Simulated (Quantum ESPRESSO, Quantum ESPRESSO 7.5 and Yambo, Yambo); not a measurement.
## PbSe (Clausthalite): G0W0 on several meshes in Yambo

Aim: the GW shift of PbSe (Clausthalite) against the k mesh.

Program: Quantum ESPRESSO 7.5 and Yambo 5.3.0. Level of theory: PBE and many-body steps on it, plane waves. Results are calculated unless marked as measured.

## (1) Set-up

The structure is cubic, space group Fm-3m (No. 225). The conventional cell has a = 6.121 Å, b = 6.121 Å, c = 6.121 Å, α = 90.00°, β = 90.00°, γ = 90.00°. Nearest to Pb lie 6 Se at 3.06 Å. Se has 6 Pb at 3.06 Å nearest. Farther neighbours and most contacts between anions are not listed.

Structure file:

```cif
data_structure
_symmetry_space_group_name_H-M 'Fm-3m'
_symmetry_Int_Tables_number 225
_cell_length_a 6.1213
_cell_length_b 6.1213
_cell_length_c 6.1213
_cell_angle_alpha 90.000
_cell_angle_beta 90.000
_cell_angle_gamma 90.000
_cell_volume 229.37
loop_
_atom_site_label
_atom_site_type_symbol
_atom_site_symmetry_multiplicity
_atom_site_Wyckoff_symbol
_atom_site_fract_x
_atom_site_fract_y
_atom_site_fract_z
_atom_site_occupancy
Pb1 Pb 4 a 0.00000 0.00000 0.00000 1
Se1 Se 4 b 0.50000 0.00000 0.00000 1
```

The cell and positions come from the Crystallography Open Database and are kept as given unless a step says otherwise. Spin-orbit coupling is left out unless a step names it.

## (2) Empty states on the mesh, 4×4×4 mesh, 391 bands

This step: Quantum ESPRESSO 7.5; DFT, PBE, plane waves, norm-conserving pseudopotentials.

The sums over transitions need many empty states on a uniform mesh; this step solves for them.

The input, pw.in:

```
&control
  calculation = 'nscf'
  prefix = 'x'
  outdir = 'o'
  pseudo_dir = 'pseudo'
/
&system
  ibrav = 0
  nat = 2
  ntyp = 2
  ecutwfc = 104.0
  nbnd = 391
  force_symmorphic = .true.
/
&electrons
  conv_thr = 1e-9
  electron_maxstep = 80
  diago_full_acc = .true.
  diago_thr_init = 5e-6
/
ATOMIC_SPECIES
  Pb 207.2 Pb.upf
  Se 78.971 Se.upf
CELL_PARAMETERS angstrom
  -0.0000000000 3.0606500000 3.0606500000
  3.0606500000 -0.0000000000 3.0606500000
  3.0606500000 3.0606500000 -0.0000000000
ATOMIC_POSITIONS crystal
  Pb 0.0000000000 0.0000000000 0.0000000000
  Se 0.5000000000 0.5000000000 0.5000000000
K_POINTS automatic
  4 4 4 0 0 0
```

Run with:

```
OMP_NUM_THREADS=1 mpirun -n 8 pw.x -nk 4 -in pw.in > pw.out
```

The log of the run:

```text
Program PWSCF v.7.5 starts

     This program is part of the open-source Quantum ESPRESSO suite
     for quantum simulation of materials; please cite
         "P. Giannozzi et al., J. Phys.:Condens. Matter 21 395502 (2009);
         "P. Giannozzi et al., J. Phys.:Condens. Matter 29 465901 (2017);
         "P. Giannozzi et al., J. Chem. Phys. 152 154105 (2020);
     in publications or presentations arising from this work. More details at

     Atomic positions and unit cell read from directory:
     o/x.save/

     Message from routine setup:
[...]
55.8741  57.5016  57.5016  57.9164  58.9181  58.9181  59.3471  60.6538
     [... 37 further rows ...]
   193.4768 194.1694 194.1694 194.9391 194.9391 195.3010 195.8824 196.5619
   197.1395 198.4344 198.4345 199.5114 199.5114 200.3680 200.3680

          k = 0.3536 0.0000 0.0000 (  6971 PWs)   bands (ev):

     [... further k-points ...]

     highest occupied, lowest unoccupied level (ev):    10.8961   11.1937

     XML data file, pseudopotentials, collected wavefunctions

=------------------------------------------------------------------------------=
   JOB DONE.
=------------------------------------------------------------------------------=
```

The job ended after 56 s (8 MPI ranks of Arm Neoverse V2, shared host; peak memory 1.4 GiB; 7.5 min of CPU time).

Numbers from this step:

| Property | Result |
| --- | --- |
| gap | 0.2975 eV |
| k of the valence top | 0, 0, -0.5 |
| k of the conduction bottom | 0, 0, -0.5 |
| least direct gap | 0.2975 eV |
| k points computed | 8 |
| lowest point of the top converged band, above the valence top | 188.0831 eV |

On this mesh the gap is 0.298 eV.

The density comes from a self-consistent run that is not shown.

## (3) Conversion and set-up

This step: Yambo 5.3.0; conversion and set-up on PBE, plane waves, norm-conserving pseudopotentials.

The states are converted to the many-body program's format and the q mesh is built.

Run with:

```
(cd o/x.save; p2y > p2y.log; mv SAVE ../..); yambo > setup.log
```

The log of the run:

```text
 Yambo, version 5.3.0

 [02] CORE Variables Setup
 =========================

  [02.01] Unit cells
  ==================

  Cell kind             :  FCC
  Atoms in the cell     :  Pb  Se
  number of Pb atoms    :  1
  number of Se atoms    :  1

  List of atomic masses
  Mass of Pb    :  207.2000
  Mass of Se    :  78.97100

  List of atomic coordinates    : [cc]
  Pb1       :  0.000000  0.000000  0.000000  order 1
  Se1       :  5.783790  5.783790  5.783790  order 2

  Alat factors          :  5.783790  5.783790  5.783790 [a.u.]
  Direct lattice volume :  386.9614 [a.u.]
[...]
==========================================

 IBZ Q-points                                      :   8
 BZ  Q-points                                      :   64

 K/Q-points units:
 rlu = crystal or reduced units; cc = cartesian coordinates; iku = interal k-units

 Q [1]          [rlu]:  0.000000  0.000000  0.000000
 Q [2]          [rlu]: -0.51579E-17 -0.51579E-17  0.25000
 Q [3]          [rlu]:  0.10316E-16  0.10316E-16 -0.50000
[...]
Q [7]          [rlu]: -0.18607E-16 -0.50000     -0.50000
 Q [8]          [rlu]:  0.250000 -0.500000 -0.250000

  [03.01] X indexes
  =================

   [03.01.01] Sigma indexes
   ========================

 [06] Game Over & Game summary
```

## (4) 4×4×4

Now the one-shot GW correction: screening in the RPA, then the self-energy of the levels asked for.

This step: G0W0 on PBE, plane waves, norm-conserving pseudopotentials.

The input, gw2.in:

```
HF_and_locXC
gw0
dyson
ppa
em1d
rim_cut
RandQpts= 1000000
RandGvec= 1 RL
EXXRLvcs= 104 Ry
VXCRLvcs= 416 Ry
Chimod= "HARTREE"
% BndsRnXp
 1 | 173 |
%
NGsBlkXp= 15.5 Ry
% LongDrXp
 1 | 1 | 1 |
%
% GbndRnge
 1 | 173 |
%
DysSolver= "n"
ExtendOut
PPAPntXp= 27.21138 eV
% QPkrange
 3 | 3 | 22 | 25 |
 1 | 1 | 22 | 25 |
%
```

Run with:

```
OMP_NUM_THREADS=1 mpirun -n 8 yambo -F gw2.in -J gw2 -C gw2 > gw2.log
```

The log of the run:

```text
 Yambo, version 5.3.0

 [02] CORE Variables Setup
 =========================

  [... cell, symmetries and grids as in the set-up ...]

  [02.05] Energies & Occupations
  ==============================

  [X] === General ===
  [X] Electronic Temperature                        :  0.000000  0.000000 [eV K]
  [X] Bosonic    Temperature                        :  0.000000  0.000000 [eV K]
  [X] Finite Temperature mode                       : no
  [X] El. density                                   :  0.80221E+24 [cm-3]
  [X] Fermi Level                                   :  10.89615 [eV]

  [X] === Gaps and Widths ===
  [X] Conduction Band Min                           :  0.297510 [eV]
  [X] Valence Band Max                              :  0.000000 [eV]
  [X] Filled Bands                                  :  23
  [X] Empty Bands                                   :    24   391
  [X] Direct Gap                                    :  0.297510 [eV]
  [X] Direct Gap localized at k                     :  3
  [X] Indirect Gap                                  :  0.297510 [eV]
  [X] Indirect Gap between kpts                     :  3  3
  [X] Last valence band width                       :  3.231584 [eV]
  [X] 1st conduction band width                     :  4.417137 [eV]

 [03] Transferred momenta grid and indexing
 ==========================================

 IBZ Q-points                                      :   8
 BZ  Q-points                                      :   64

 K/Q-points units:
 rlu = crystal or reduced units; cc = cartesian coordinates; iku = interal k-units

 Q [1]          [rlu]:  0.000000  0.000000  0.000000
 Q [2]          [rlu]: -0.51579E-17 -0.51579E-17  0.25000
 Q [3]          [rlu]:  0.10316E-16  0.10316E-16 -0.50000
 Q [4]          [rlu]:  0.93036E-17  0.25000      0.25000
 Q [5]          [rlu]:  0.22598E-16  0.25000      0.50000
 Q [6]          [rlu]:  0.10316E-16  0.25000     -0.25000
 Q [7]          [rlu]: -0.18607E-16 -0.50000     -0.50000
 Q [8]          [rlu]:  0.250000 -0.500000 -0.250000

 [04] Coloumb potential Random Integration (RIM)
 ===============================================

  [04.01] RIM initialization
  ==========================

  * Diagonal components only detected *

  8 x (sBL volume)        :  0.080128 [a.u.]
  sBZ random points       :  1000000
  Points outside the sBZ  :   7987327
  RL volume               :  0.641021 [a.u.]
  Integrated volume       :  0.642038 [a.u.]

  [04.02] RIM integrals
  =====================

  Gamma point sphere radius             :  0.078201 [a.u.]
  Points outside the sphere             :   799513
  [Int_sBZ(q=0) 1/q^2]*(Vol_sBZ)^(-1/3) =:  7.764325
                                 should be <:  7.795600

  Summary of Coulomb integrals for non-metallic bands |Q|[au] RIM/Bare

  Q [1] 0.100000E-4 0.995988 * Q [2] 0.235200 1.066323
  Q [4] 0.271586 1.065367 * Q [6] 0.384081 1.027419
  Q [5] 0.450374 1.020609 * Q [3] 0.470401 1.018019
  Q [7] 0.543172 1.014680 * Q [8] 0.607285 1.011727

 [05] Dipoles
 ============

  [05.01] Setup: observables and procedures
  =========================================

 [06] Dynamic Dielectric Matrix (PPA)
 ====================================

 [SLK-Inversion]  Pools        :  2
 [SLK-Inversion]  BLACS grid   :  2  2

 [WR./gw2//ndb.pp]---------------------------------------------------------------
  Brillouin Zone Q/K grids (IBZ/BZ)                :    8   64    8   64
  RL vectors                                       :   8099 [WF]
  Coulomb cutoff potential                         : none
  Electronic Temperature                           :  0.000000 [K]
  Bosonic    Temperature                           :  0.000000 [K]
  PPA    diel. fun.  energies                      : Perdew, Burke & Ernzerhof(X)+Perdew, Burke & Ernzerhof(C)
  wavefunctions                                    : Perdew, Burke & Ernzerhof(X)+Perdew, Burke & Ernzerhof(C)
  Global Gauge                                     : length
  X matrix size                                    :   459
  X band range                                     :    1  173
  X e/h energy range                               : -1.000000 -1.000000 [eV]
  X Time ordering                                  : R
  X Hxc Kernel                                     : HARTREE
  X Drude frequency                                :  0.000000  0.000000
  X poles                                          :  100.0000 [o/o]
  RL vectors in the sum                            :   8099
  [r,Vnl] included                                 : yes
  Field direction                                  :  0.577350E-5  0.577350E-5  0.577350E-5
  BZ energy Double Grid                            : no
  BZ energy DbGd points                            : 0
  BZ Q point size factor                           : -1.000000
  X Optical Averaged directions                    : none

 [07] Local Exchange-Correlation + Non-Local Fock
 ================================================

 [VXC] Plane waves :   55369
 [EXS] Plane waves :   6975

 QP @ state[ 1 ] K range:  1  1
 QP @ state[ 1 ] b range:  22  25
 QP @ state[ 2 ] K range:  3  3
 QP @ state[ 2 ] b range:  22  25

 [xc] Functional : Perdew, Burke & Ernzerhof(X)+Perdew, Burke & Ernzerhof(C)
 [xc] LIBXC used to calculate xc functional
  PP Number of Atomic Species                      :  2
  NLCC RL compoments                               :   55369
  PP Number of Atomic Species                      :  2
  NLCC RL compoments                               :   55369

 [xc] E_xc :  -41.15684 [Ha]
      E_xc :  -82.31367 [Ry]

  Local XC kind (lXC) : Perdew, Burke & Ernzerhof(X)+Perdew, Burke & Ernzerhof(C)
  Non-Local XC kind (nlXC) : Hartree-Fock

  Corrections @ K [1] :  [eV]
 <22|nlXC|22> = -15.88479  0.60946E-18 <22|lXC|22> = -13.40212 -0.18882E-15
 <23|nlXC|23> = -15.88490 -0.10745E-16 <23|lXC|23> = -13.40212 -0.25266E-20
 <24|nlXC|24> = -7.263896 -0.16604E-17 <24|lXC|24> = -12.07267  0.37764E-15
 <25|nlXC|25> = -7.264127  0.89394E-18 <25|lXC|25> = -12.07267 -0.70806E-16

  Corrections @ K [3] :  [eV]
 <22|nlXC|22> = -16.19089  0.68627E-17 <22|lXC|22> = -13.87785  0.59005E-16
 <23|nlXC|23> = -15.40188  0.11058E-17 <23|lXC|23> = -14.43830 -0.25338E-15
 <24|nlXC|24> = -7.331937 -0.61497E-17 <24|lXC|24> = -10.42884  0.47209E-16
 <25|nlXC|25> = -7.403920  0.66311E-17 <25|lXC|25> = -10.87734  0.47109E-16

 [08] Dyson equation: Newton solver
 ==================================

  [08.01] G0W0 (W PPA)
  ====================

  [  GW  ] Bands range     :    1  173
  [GW/PPA] G damping       :  0.100000 [eV]

  QP @ state[ 1 ] K range:  1  1
  QP @ state[ 1 ] b range:  22  25
  QP @ state[ 2 ] K range:  3  3
  QP @ state[ 2 ] b range:  22  25

   Sc/G bands                                       :    1  173
   Sc/G damping                                     :  0.100000 ev
   Sc bands terminator                              : no
   Sx RL components                                 :   6975

   QP @ state[ 1 ] K range                          :  1  1
   QP @ state[ 1 ] b range                          :  22  25
   QP @ state[ 2 ] K range                          :  3  3
   QP @ state[ 2 ] b range                          :  22  25
   GF energies kind                                 : Perdew, Burke & Ernzerhof(X)+Perdew, Burke & Ernzerhof(C)
   GF WF`s kind                                     : Perdew, Burke & Ernzerhof(X)+Perdew, Burke & Ernzerhof(C)
   Xs energies kind                                 : Perdew, Burke & Ernzerhof(X)+Perdew, Burke & Ernzerhof(C)
   Xs WF`s kind                                     : Perdew, Burke & Ernzerhof(X)+Perdew, Burke & Ernzerhof(C)

 [11] Game Over & Game summary
```

This step gave:

| Property | Result |
| --- | --- |
| G0W0 gap on the points computed | 0.3804 eV |
| starting gap on the mesh | 0.2975 eV |
| k of the valence top | 0, 0, -0.5 |
| k of the conduction bottom | 0, 0, -0.5 |
| least direct G0W0 gap on the computed points | 0.3804 eV |
| Z at the valence top | 0.7942 |
| Z at the conduction bottom | 0.8088 |

The gap on the mesh goes from 0.30 eV to 0.38 eV, a correction of +0.08 eV.

## (5) Empty states on the mesh, 2×2×2 mesh, 173 bands

This step: Quantum ESPRESSO 7.5; DFT, PBE, plane waves, norm-conserving pseudopotentials.

pw.in, as its differences from that of step 2:

```diff
@@ -11,3 +11,3 @@
   ecutwfc = 104.0
-  nbnd = 391
+  nbnd = 173
   force_symmorphic = .true.
@@ -31,2 +31,2 @@
 K_POINTS automatic
-  4 4 4 0 0 0
+  2 2 2 0 0 0
```

Run with:

```
OMP_NUM_THREADS=1 mpirun -n 8 pw.x -nk 4 -in pw.in > pw.out
```

The log of the run:

```text
[banner, memory and clock lines left out]
Program PWSCF v.7.5 starts

     Atomic positions and unit cell read from directory:
     o/x.save/

     Message from routine setup:
     using ibrav=0 with symmetry is DISCOURAGED, use correct ibrav instead

     Message from routine divide_et_impera:
     suboptimal parallelization: some nodes have no k-points

     bravais-lattice index     =            0
     lattice parameter (alat)  =       8.1795  a.u.
     unit-cell volume          =     386.9614 (a.u.)^3
     number of atoms/cell      =            2
[...]
[... 10 further rows ...]
[...]
108.4056 109.1111 109.1111 109.6645 110.2517

          k =-0.7071 0.0000 0.0000 (  6918 PWs)   bands (ev):

  -196.7043-136.1826-136.1826-136.1826-128.8480 -70.5360 -70.5359 -70.5359
[...]
55.6988  56.4958  58.1853  58.1853  60.4139  60.8489  60.9168  61.0280
     [... 10 further rows ...]
   107.4931 107.4931 107.6944 108.1963 108.2884 108.7986 108.9082 108.9129
   109.1327 109.1327 109.9192 109.9192 110.9048

     highest occupied, lowest unoccupied level (ev):    10.8961   11.1937

     XML data file, pseudopotentials, collected wavefunctions
```

The job ended after 7.6 s (8 MPI ranks; peak memory 0.69 GiB).

This step gave:

| Property | Result |
| --- | --- |
| gap | 0.2975 eV |
| k of the valence top | 0, 0, -0.5 |
| k of the conduction bottom | 0, 0, -0.5 |
| least direct gap | 0.2975 eV |
| k points computed | 3 |
| lowest point of the top converged band, above the valence top | 99.3556 eV |

On this mesh the gap is 0.298 eV.

(Part 1 of 2 ends here.)

[Paths, hosts, dates, memory and timing lines, banners, echoed tables and standing remarks are left out of the program output.]

[Logs are printed without paths, hosts, clocks, repeated set-up lines and the standing remarks that a program may print on its own settings, such as how far it seeks lower states.]

[Runs of the session that timed out or met a known fault of the program may be left out.]

[Hosts, paths, dates, database ids (printed as entryN), source tags and the programs' standing remarks are cut or masked in the printed files.]
